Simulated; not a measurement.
# Cs2MnF6: the g tensor from first principles

What g values does Cs2MnF6 have, along which axes, and how far do they hang on the level of theory?

Main program and level: unnamed code; DFT, PBE+U, plane-wave PAW, PAW set soft_2, collinear spin, scalar-relativistic.

**1. Set-up**

Symmetry: Fm-3m, No. 225, cubic system. The conventional cell has a = 8.908 Å, b = 8.908 Å, c = 8.908 Å, α = 90.00°, β = 90.00°, γ = 90.00°. Nearest to Cs lie 12 F at 3.18 Å. Nearest to Mn lie 6 F at 1.82 Å. Nearest to F lie 1 Mn at 1.82 Å and 4 Cs at 3.18 Å. Farther neighbours and most contacts between anions are not listed.

As a file:

```cif
data_structure
_symmetry_space_group_name_H-M 'Fm-3m'
_symmetry_Int_Tables_number 225
_cell_length_a 8.9083
_cell_length_b 8.9083
_cell_length_c 8.9083
_cell_angle_alpha 90.000
_cell_angle_beta 90.000
_cell_angle_gamma 90.000
_cell_volume 706.94
loop_
_atom_site_label
_atom_site_type_symbol
_atom_site_symmetry_multiplicity
_atom_site_Wyckoff_symbol
_atom_site_fract_x
_atom_site_fract_y
_atom_site_fract_z
_atom_site_occupancy
Cs1 Cs 8 c 0.25000 0.25000 0.75000 1
Mn1 Mn 4 a 0.00000 0.00000 0.00000 1
F1 F 24 e 0.20405 0.00000 0.00000 1
```

The structure is a relaxed one from the Materials Project, so its cell can be off by a few per cent.

The primitive cell that is run holds one Mn ion, whose images are parallel to it.

**2. The main run**

One collinear run gives the spin density, also at the nuclei; a second pass then couples the two spin channels by spin-orbit coupling for several directions of the moment, which gives orbital moments and direction energies. U = 4 eV on Mn is meant to offset the tendency of semilocal functionals to spread the spin.

input.yaml reads:

```yaml
crystal:
  lattice:
    - [0.0, 4.4541493443, 4.4541493443]
    - [4.4541493443, 0.0, 4.4541493443]
    - [4.4541493443, 4.4541493443, 0.0]
  atoms:
    - { symbol: Cs, position: [0.75, 0.75, 0.75] }
    - { symbol: Cs, position: [0.25, 0.25, 0.25] }
    - { symbol: Mn, position: [0.0, 0.0, 0.0], spin: 3.0 }
    - { symbol: F, position: [0.79594514, 0.20405486, 0.20405486] }
    - { symbol: F, position: [0.20405486, 0.79594514, 0.79594514] }
    - { symbol: F, position: [0.20405486, 0.79594514, 0.20405486] }
    - { symbol: F, position: [0.79594514, 0.79594514, 0.20405486] }
    - { symbol: F, position: [0.20405486, 0.20405486, 0.79594514] }
    - { symbol: F, position: [0.79594514, 0.20405486, 0.79594514] }
magnetization:
  spin_polarized: true
kpoints:
  mp_grid: { grid: [4, 4, 4] }
scf:
  lower_state_search: "off"
  occupations: { method: fermi_dirac, width: 0.01 }
hamiltonian:
  xc: pbe
  hubbard: [{ species: Mn, l: d, u_eff: 4 }]
output:
  efg:
    contact_densities: true
    quadrupole_moments_barn: { Cs: -0.00343, Mn: 0.33 }
  forces: true
  eigenstates:
    nscf_kmesh: { grid: [4, 4, 4] }
    top_band: c84
    magnetocrystalline_anisotropy:
      directions:
# [... lines on directions and stored grids left out ...]
```

On the command line:

```sh
> dft run input.yaml --threads 2 --pin off --max-ram 5120MiB --backend cpu --events-out ev --progress --plain --runs-dir out
```

Numbers of over 12 decimals in the logs are rounded to 6 here.

Output:

```text
[...]
Cs: output.efg is read without spin–orbit coupling, which moves field gradients at and beside such atoms by some per cent and up to a factor of two; PAW files take it under magnetization.noncollinear and magnetization.spin_orbit
Engine: dft, x86_64-unknown-linux-gnu
Pseudopotentials: kind: paw
Pseudopotential: Cs, paw, valence charge 9, recommended cutoff 420 eV (normal), Cs.paw
Pseudopotential: Mn, paw, valence charge 15, recommended cutoff 420 eV (normal), Mn.paw
Pseudopotential: F, paw, valence charge 7, recommended cutoff 420 eV (normal), F.paw
Functional definition: PBE
  parameter kappa = 0.804
  parameter beta = 0.066725
  exchange = pbe_x(kappa = kappa, mu = beta*pi^2/3)
  correlation = pbe_c(beta = beta)
Crystal: 9 atoms, lattice volume = 176.736 Å³
Basis set: ecut = 420 eV, 3479 PW (Γ), exchange–correlation on 90×90×90 points (8 copies of the dense FFT grid, shifted against one another)
Bands: 48, of which v1, the nominal top of the filled ones, is band 38 counted from 1 (37 counted from 0)
Symmetry: 48 space group operations
Space group: Fm-3m (ITA 225), of the structure as read, at distance tolerance 5.6e-5 Å
Magnetic group: BNS 225.116 (UNI 1618), of the structure as read, at distance tolerance 5.6e-5 Å
k-points: 8 of 64
Non-local potential: Cs, projectors of the file, l = 0: 3, l = 1: 2, l = 2: 2, l = 3: 2
Non-local potential: Mn, projectors of the file, l = 0: 3, l = 1: 2, l = 2: 3, l = 3: 1
Non-local potential: F, projectors of the file, l = 0: 2, l = 1: 2, l = 2: 1
PAW form: soft (Blöchl's): semilocal exchange-correlation on the pseudo side does not see the compensation charge
PAW one-centre angular grid: Cs, 194 points (default); XC on 64 Gauss nodes
PAW one-centre angular grid: Mn, 590 points (default); XC on 64 Gauss nodes
PAW one-centre angular grid: F, 110 points (default); XC on 64 Gauss nodes
Initial density: superposition of atomic densities (chi_scale 0.1, normalization cell, long waves kept (reshape's long-wave potential 0.00 eV rms))
Starting moments: Σ|m| = 3 μB on 1 of 9 sites
Initial wavefunctions: pseudopotential atomic-orbital guess
Functional: x = pbe(κ = 0.804, μ = 0.219515), c = pbe(β = 0.066725)
SCF iter   1: F=—  HF=-20109.362660 eV  |F-HF|=—  |Δ(HF+E_count)|=         —  Δρ=2.12e-1 (↑1.26e-1 ↓2.12e-1)  dr2=1.97e2  dr2_m=4.39e0  M=1.167 μB ∫|m|=1.642 μB  β_m=0.30  ethr=3.10e-3  ⟨swp⟩=7.9  Hψ=3300  notcnv=0
preconditioner: auto → Kerker (q_TF=auto, 2.365 Å⁻¹)  [metal: Δε(μ)=0.006 eV  Ē_g=12.917 eV  σ=0.010 eV  W_gap=0.14  n_scr=50 (ndim 8)  ℏωp=22.9 eV  f_vac=0.099  D(μ)=45.70/eV (n_scr^D=940)]
spin=Collinear: Kerker preconditioning applied to the charge; magnetization (m = ρ↑ − ρ↓) channel mixes plain (no charge-response kernel on spin).
SCF iter   2: F=—  HF=-20099.853798 eV  |F-HF|=—  |Δ(HF+E_count)|=    9.51e0  Δρ=6.60e-2 (↑6.39e-2 ↓6.60e-2)  dr2=2.24e1  dr2_m=3.94e-1  M=3.000 μB ∫|m|=3.288 μB  β_m=0.30  ethr=3.10e-3  ⟨swp⟩=4.4  Hψ=2429  notcnv=0  defer=50
preconditioner: auto → Resta (q_TF=auto, 2.365 Å⁻¹)  ε∞=4.3  [insulator: Δε(μ)=2.287 eV  Ē_g=10.943 eV  σ=0.010 eV  W_gap=1.00  n_scr=50 (ndim 8)  ℏωp=19.9 eV  f_vac=0.090  D(μ)=0.00/eV (n_scr^D=0)  ε∞_Penn≈4.3]
spin=Collinear: Resta preconditioning applied to the charge; magnetization (m = ρ↑ − ρ↓) channel mixes plain (no charge-response kernel on spin).
SCF iter   3: F=—  HF=-20096.889027 eV  |F-HF|=—  |Δ(HF+E_count)|=    2.96e0  Δρ=4.16e-2 (↑3.00e-2 ↓4.16e-2)  dr2=7.64e0  dr2_m=2.76e-1  M=3.000 μB ∫|m|=3.379 μB  β_m=0.30  ethr=3.10e-3  ⟨swp⟩=3.9  Hψ=1738  notcnv=0  defer=66
Mixer restart at iter 3: flushing history
spin-set hold released at iteration 3 (the charge has settled, or the pull on large starting moments outlasts its swing): the magnetisation degrees of freedom join the quasi-Newton model from the next iteration; the mixer history was flushed
SCF iter   4: F=—  HF=-20096.014273 eV  |F-HF|=—  |Δ(HF+E_count)|=   8.75e-1  Δρ=1.83e-2 (↑1.48e-2 ↓1.83e-2)  dr2=1.54e0  dr2_m=2.28e-1  M=3.000 μB ∫|m|=3.464 μB  β_m=0.37  ethr=3.10e-3  ⟨swp⟩=3.3  Hψ=1694  notcnv=0  defer=66
SCF iter   5: F=—  HF=-20095.968864 eV  |F-HF|=—  |Δ(HF+E_count)|=   4.54e-2  Δρ=1.20e-2 (↑8.31e-3 ↓1.20e-2)  dr2=7.54e-1  dr2_m=7.19e-2  M=3.000 μB ∫|m|=3.440 μB  β_m=0.54  ethr=2.06e-3  ⟨swp⟩=2.6  Hψ=1082  notcnv=0  defer=71
SCF iter   6: F=—  HF=-20095.865077 eV  |F-HF|=—  |Δ(HF+E_count)|=   1.04e-1  Δρ=2.80e-3 (↑2.10e-3 ↓2.80e-3)  dr2=6.09e-2  dr2_m=2.04e-3  M=3.000 μB ∫|m|=3.402 μB  β_m=0.62  ethr=1.01e-3  ⟨swp⟩=2.7  Hψ=1474  notcnv=0  defer=74
SCF iter   7: F=—  HF=-20095.858866 eV  |F-HF|=—  |Δ(HF+E_count)|=   6.21e-3  Δρ=1.45e-3 (↑1.36e-3 ↓1.45e-3)  dr2=1.65e-2  dr2_m=1.37e-3  M=3.000 μB ∫|m|=3.380 μB  β_m=0.81  ethr=8.12e-5  ⟨swp⟩=3.0  Hψ=1493  notcnv=0  defer=74
SCF iter   8: F=—  HF=-20095.863596 eV  |F-HF|=—  |Δ(HF+E_count)|=   4.73e-3  Δρ=7.30e-4 (↑5.23e-4 ↓7.30e-4)  dr2=3.82e-3  dr2_m=2.41e-5  M=3.000 μB ∫|m|=3.365 μB  β_m=0.90  ethr=2.20e-5  ⟨swp⟩=2.8  Hψ=1196  notcnv=0  defer=74
SCF iter   9: F=—  HF=-20095.864323 eV  |F-HF|=—  |Δ(HF+E_count)|=   7.27e-4  Δρ=4.19e-4 (↑4.19e-4 ↓3.89e-4)  dr2=1.08e-3  dr2_m=2.23e-6  M=3.000 μB ∫|m|=3.358 μB  β_m=0.95  ethr=5.09e-6  ⟨swp⟩=3.0  Hψ=1201  notcnv=0  defer=74
SCF iter  10: F=—  HF=-20095.864343 eV  |F-HF|=—  |Δ(HF+E_count)|=   2.02e-5  Δρ=1.52e-4 (↑1.09e-4 ↓1.52e-4)  dr2=1.40e-4  dr2_m=1.21e-6  M=3.000 μB ∫|m|=3.359 μB  β_m=0.93  ethr=1.43e-6  ⟨swp⟩=2.0  Hψ=1370  notcnv=0  defer=74
SCF iter  11: F=—  HF=-20095.864328 eV  |F-HF|=—  |Δ(HF+E_count)|=   1.50e-5  Δρ=7.53e-5 (↑5.75e-5 ↓7.53e-5)  dr2=3.48e-5  dr2_m=1.79e-7  M=3.000 μB ∫|m|=3.359 μB  β_m=0.96  ethr=1.87e-7  ⟨swp⟩=1.6  Hψ=714  notcnv=0  defer=74
SCF iter  12: F=—  HF=-20095.864430 eV  |F-HF|=—  |Δ(HF+E_count)|=   1.02e-4  Δρ=1.39e-5 (↑9.58e-6 ↓1.39e-5)  dr2=1.11e-6  dr2_m=1.06e-8  M=3.000 μB ∫|m|=3.358 μB  β_m=0.98  ethr=4.64e-8  ⟨swp⟩=1.6  Hψ=746  notcnv=0  defer=74
SCF iter  13: F=-20095.864430 eV  HF=-20095.864430 eV  |F-HF|=6.45e-9  |Δ(HF+E_count)|=   2.45e-7  Δρ=1.47e-6 (↑8.45e-7 ↓1.47e-6)  dr2=6.99e-9  dr2_m=3.61e-10  M=3.000 μB ∫|m|=3.358 μB  ethr=1.33e-10  ⟨swp⟩=14.6  Hψ=5854  notcnv=0
SCF 1 converged in 13 iterations: F = -20095.864430 eV  dr2 = 6.99e-9
  greatest PAW one-centre occupation: 1.000 electrons in one spin orbital (limit 2), on the Mn atom at site 2 (counted from 0), in its partial waves of l = 0
NSCF: frozen V_eff on 8 k-points
Magnetocrystalline anisotropy: 0 of 8 k-points coupled
Magnetocrystalline anisotropy: 8 of 8 k-points coupled
WARN: output.eigenstates.magnetocrystalline_anisotropy: its error can be most of it. The directions' energies differ by 1.95e-8 eV, and taking the induced magnetisation to first order in the spin–orbit coupling leaves an estimated error of 6.14e-8 eV. Compare self-consistent runs with magnetization.spin_orbit
SCF converged after 13 iterations
Magnetization: 3.0000 μB (39.0000 up, 36.0000 down)
Absolute magnetization: 3.3794 μB (∫|ρ↑−ρ↓|, with the PAW one-centre terms)
Spin contamination: 0.0483 ħ² per cell (⟨S²⟩ above its minimum at these occupations)
Per-site moments (μB) at R_I (Å): [(0.00202578, 1.310117), (0.00202578, 1.310117), (2.526810, 0.749835), (0.00448138, 0.749835), (0.00448138, 0.749835), (0.00448138, 0.749835), (0.00448138, 0.749835), (0.00448138, 0.749835), (0.00448138, 0.749835)]
Free energy (F): -20095.864430 eV
Harris-Foulkes:  -20095.864430 eV  (|F-HF|=6.45e-9)
Internal energy: -20095.864430 eV  (E = F + TS)
E sigma→0 (E₀):  -20095.864430 eV
Fermi energy:    3.085982 eV
[...]
--- Forces (eV/Å), atoms counted from 1 ---
  atom   1  Cs     0.00000000    -0.00000000     0.00000000
  atom   2  Cs     0.00000000    -0.00000000     0.00000000
  atom   3  Mn     0.00000000     0.00000000     0.00000000
  atom   4  F      0.44190282     0.00000000    -0.00000000
  atom   5  F     -0.44190282    -0.00000000    -0.00000000
  atom   6  F     -0.00000000     0.44190282    -0.00000000
  atom   7  F     -0.00000000     0.00000000    -0.44190282
  atom   8  F     -0.00000000     0.00000000     0.44190282
  atom   9  F      0.00000000    -0.44190282     0.00000000
  max |Σ_I F_I| component: 2.22e-16 eV/Å
--- PAW observables at the nuclei: V_zz in 10²¹ V/m², potentials from the cell's mean, atoms counted from 1 ---
  atom   1  Cs V_zz =    -0.000000   η = 0.0000   by run symmetry: forbidden   C_q = +0.0000 MHz
            electrostatic potential = -9373.471978 V   contact ρ = 1900599.177713 e/Å³   contact ρ_s (e/Å³): all electrons +0.177739, valence +0.168573
  atom   2  Cs V_zz =    +0.000000   η = 0.0000   by run symmetry: forbidden   C_q = -0.0000 MHz
            electrostatic potential = -9373.471978 V   contact ρ = 1900599.177713 e/Å³   contact ρ_s (e/Å³): all electrons +0.177739, valence +0.168573
  atom   3  Mn V_zz =    +0.000000   η = 0.0000   by run symmetry: forbidden   C_q = +0.0000 MHz
            electrostatic potential = -3021.562887 V   contact ρ = 87803.797764 e/Å³   contact ρ_s (e/Å³): all electrons -2.642917, valence +3.841332
[...]
atom   7  F  V_zz =   +13.166778   η = 0.0000   by run symmetry: allowed
            electrostatic potential = -736.417890 V   contact ρ = 3128.089033 e/Å³   contact ρ_s (e/Å³): all electrons +0.062263, valence +0.074380
  atom   8  F  V_zz =   +13.166778   η = 0.0000   by run symmetry: allowed
            electrostatic potential = -736.417890 V   contact ρ = 3128.089033 e/Å³   contact ρ_s (e/Å³): all electrons +0.062263, valence +0.074380
  atom   9  F  V_zz =   +13.166778   η = 0.0000   by run symmetry: allowed
            electrostatic potential = -736.417890 V   contact ρ = 3128.089033 e/Å³   contact ρ_s (e/Å³): all electrons +0.062263, valence +0.074380
--- Band table (eV; the first three rows and the last of 16) ---
[...]
Occupation matrices written to <dir>
```

Wall time 67 s (2 threads of AMD EPYC 9R14 (Zen 4), shared host); peak memory 0.77 GiB; 2.2 min of CPU time.

The cell carries 3.00 μB, S = 3/2 on each ion. Mn (atom 3) has 6 F at 1.82 Å round it and 2.53 μB in its sphere.

From the anisotropy table, summed over the spheres:

```csv
direction,energy (meV),orbital moment (μB),on atom 3 (μB)
[1 0 0],0.0000,-0.0127,-0.0196
[0 1 0],0.0000,-0.0127,-0.0196
[0 0 1],0.0000,-0.0127,-0.0196
[1 1 0],0.0000,-0.0127,-0.0196
[1 0 1],0.0000,-0.0127,-0.0196
[0 1 1],0.0000,-0.0127,-0.0196
[1 1 1],0.0000,-0.0127,-0.0196
```

With g(n) = 2.0023 + L(n)/S, L and S summed over the cell's ions (S = 3/2), fitted to a symmetric tensor and averaged over the point group, the principal values are:

g = 1.9939, isotropic.

The direction energies per ion, fitted to a tensor and divided by S(S − 1/2), give D = 0.

Contact couplings, A_iso = (4μ₀/3h) μB g_N μN ρ_s(0)/2S, with the ion's S:

```csv
atom,nucleus,atoms with this value,A_iso (MHz)
3,⁵⁵Mn,1,-144.1
4,¹⁹F,6,12.9
1,¹³³Cs,2,5.2
```

The ion's own value rests on core polarisation and comes out too small in this program at this level.

**3. The ladder**

No level is known beforehand to be right for these quantities, so the functional, U, numerical settings and the positions are varied. All functionals run on PAW datasets made for PBE.

Times are on 2 threads of AMD EPYC 9R14 (Zen 4), shared host.

```csv
run,mesh,time,moment (μB),g₁,g₂,g₃,D (MHz),A_iso ⁵⁵Mn (MHz),A_iso ¹⁹F (MHz)
PBE+U Mn 4 eV,4×4×4,67 s,3.00,1.9939,1.9939,1.9939,0,-144.1,12.9
PBE,4×4×4,62 s,3.00,1.9931,1.9931,1.9931,0,-140.4,14.1
r2SCAN,4×4×4,32 s,3.00,1.9950,1.9950,1.9950,0,-117.3,23.2
"PBE+U Mn 4 eV, relaxed positions",4×4×4,67 s,3.00,1.9938,1.9938,1.9938,0,-144.2,14.5
"PBE+U Mn 4 eV, smearing 0.05 eV",4×4×4,68 s,3.00,1.9939,1.9939,1.9939,0,-144.1,12.9
HSE06,3×3×3,44 s,3.00,-,-,-,-,-172.6,17.7
```

**4. A run with a fault**

One setting is now spoilt on purpose, to see whether the program objects and how far the results move.

Edit input.yaml of step 2 so:

```diff
@@ -25,2 +25,3 @@
   hubbard: [{ species: Mn, l: d, u_eff: 4 }]
+  pseudopotentials: { kind: nc }
 output:
```

Output:

```text
Error: 2 input errors — fix all and re-run
```

It took 0.03 s on 2 threads; peak memory 0.044 GiB.

The program refused the input. The fault: these files carry no all-electron waves for contact densities or the pass. The fix: use PAW datasets.

**5. Results**

| Item | Value |
| --- | --- |
| spin | S = 3/2 on Mn (as for Mn⁴⁺ d³), 6 F at 1.82 Å |
| g | 1.9939 (isotropic) |
| D | 0 |
| A_iso on Mn, atom 3 | -144.1 MHz (⁵⁵Mn) |
| A_iso on F, atom 4 | 12.9 MHz (¹⁹F), unsettled: 12.9 to 23.2 over the runs |
| A_iso on Cs, atom 1 | 5.2 MHz (¹³³Cs), unsettled: 3.2 to 5.9 over the runs |

In words: As a paramagnet of local spins, Cs2MnF6 has S = 3/2 on each ion and g = 1.9939 (isotropic), with D = 0 by symmetry (PBE+U Mn 4 eV); the run puts the contact coupling on Mn at -144 MHz. The shift is negative: in a shell less than half full the orbital moment opposes the spin. The mean g shift is -0.009 at U = 0 eV and -0.008 at U = 4 eV. The run with smearing 0.05 eV moves g by less than 0.0001. Over the levels the principal g values move by up to 0.0020. The hybrid run has a coarser mesh, so its couplings may mix the effects of exchange and sampling. The ion's own sphere gives a mean shift of -0.013 against -0.008 for the cell: the other atoms hold an orbital moment of opposite sign that cancels part of the ion's. Relaxing the positions moves the mean g by -0.0000. Orbital moments are counted in the atomic spheres alone. The contact coupling of a d ion comes from core polarisation, which the runs underestimate, at times by more than half, by the functional and perhaps by the program's treatment of the core; the orbital part of the hyperfine coupling isn't included. Contact couplings are scalar-relativistic, without spin-orbit terms, which matters on the heavy nuclei. The parallel pattern is a device, not a claim about the crystal's order. In it the couplings also hold the fields sent by neighbouring ions, which cancel in part in other patterns, so they aren't those of a dilute ion.

[Logs are printed without paths, hosts, clocks, repeated set-up lines and the standing remarks that a program may print on its own settings, such as how far it seeks lower states.]

[Hosts, paths, dates, database ids (printed as entryN), source tags and the programs' standing remarks are cut or masked in the printed files.]

[A later check with an all-electron program, on Mn²⁺ in one crystal, gave about the same coupling, so for Mn the shortfall against experiment is probably not the program's treatment of the core; other ions were not checked so.]
